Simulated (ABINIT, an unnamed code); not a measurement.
Rb2SiF6 (Fm-3m), treated twice.

```cif
data_structure
_symmetry_space_group_name_H-M 'P 1'
_symmetry_Int_Tables_number 1
_cell_length_a 5.9067
_cell_length_b 5.9067
_cell_length_c 5.9067
_cell_angle_alpha 60.000
_cell_angle_beta 60.000
_cell_angle_gamma 60.000
_cell_volume 145.72
loop_
_atom_site_label
_atom_site_type_symbol
_atom_site_fract_x
_atom_site_fract_y
_atom_site_fract_z
_atom_site_occupancy
Rb1 Rb 0.75000 0.75000 0.75000 1
Rb2 Rb 0.25000 0.25000 0.25000 1
Si3 Si 0.00000 0.00000 0.00000 1
F4 F 0.79623 0.20377 0.79623 1
F5 F 0.20377 0.20377 0.79623 1
F6 F 0.79623 0.79623 0.20377 1
F7 F 0.20377 0.79623 0.20377 1
F8 F 0.20377 0.79623 0.79623 1
F9 F 0.79623 0.20377 0.20377 1
```

The cell and positions are those that the Materials Project relaxed with its own functionals (PBE, PBE+U or r2SCAN), kept fixed.

The first (ABINIT, G0W0 on LDA, norm-conserving files, 2×2×2 mesh, 128 bands, screening to 114.3 eV, Godby-Needs plasmon pole) moved the gap on the mesh from 7.15 eV to 11.41 eV.

Q: What gap does the second give (ABINIT, G0W0 on LDA, norm-conserving files, 2×2×2 mesh, 268 bands, screening to 176.9 eV, Godby-Needs plasmon pole)?

11.31 eV, that is −0.10 eV from the first. More bands and a higher cutoff deepen the correlation part, unequally for the two edges.

In the G0W0 run levels were corrected at 1 k point alone, so a gap called «on the mesh» is the least over those, and an edge elsewhere would be missed.

The 2×2×2 mesh is coarse for this cell, which bears on the long-range parts of exchange and screening.

Wall times in the study that this comes from, which may hold more runs than are used here (ABINIT, LDA, Rb2SiF6, 9 atoms, cutoff 36 Ha), on shared hosts:

| run | k-mesh | bands | screening cutoff | frequencies | hardware | wall time |
| --- | --- | --- | --- | --- | --- | --- |
| SCF | 4×4×4 | – | – | – | 4 MPI ranks of Intel Xeon Platinum 8259CL at 2.50GHz (Skylake/Cascade Lake) | 89 s |
| states at fixed density | 2×2×2 | 294 | – | – | 3 MPI ranks of Intel Xeon Platinum 8259CL at 2.50GHz (Skylake/Cascade Lake) | 5.1 min |
| screening | 2×2×2 | 128 | 4.2 Ha | plasmon pole | 4 MPI ranks of Intel Xeon Platinum 8259CL at 2.50GHz (Skylake/Cascade Lake) | 53 s |
| G0W0 self-energy | 2×2×2 | 128 | 4.2 Ha | plasmon pole | 4 MPI ranks of Intel Xeon Platinum 8259CL at 2.50GHz (Skylake/Cascade Lake) | 13 s |
| screening | 2×2×2 | 268 | 6.5 Ha | plasmon pole | 4 MPI ranks of Intel Xeon Platinum 8259CL at 2.50GHz (Skylake/Cascade Lake) | 2.5 min |
| G0W0 self-energy | 2×2×2 | 268 | 6.5 Ha | plasmon pole | 4 MPI ranks of Intel Xeon Platinum 8259CL at 2.50GHz (Skylake/Cascade Lake) | 47 s |

Each time is that of one step. Some steps read the files of earlier runs, which need not all be listed here.

[Paths, hosts, dates, memory and timing lines, banners, echoed tables and standing remarks are left out of the program output.]

[Logs are printed without paths, hosts, clocks, repeated set-up lines and the standing remarks that a program may print on its own settings, such as how far it seeks lower states.]

[Runs of the session that timed out or met a known fault of the program may be left out.]

[Hosts, paths, dates, database ids (printed as entryN), source tags and the programs' standing remarks are cut or masked in the printed files.]

[G0W0 gaps are taken among the corrected bands and points alone; a level outside them can change the order at an edge.]

[Where the unnamed code stands beside ABINIT at settings called matched, ABINIT's density can come from a denser mesh and the files from another edition; pairs whose starting gaps differed by over 0.03 eV were left out, so agreement reads better than it is.]
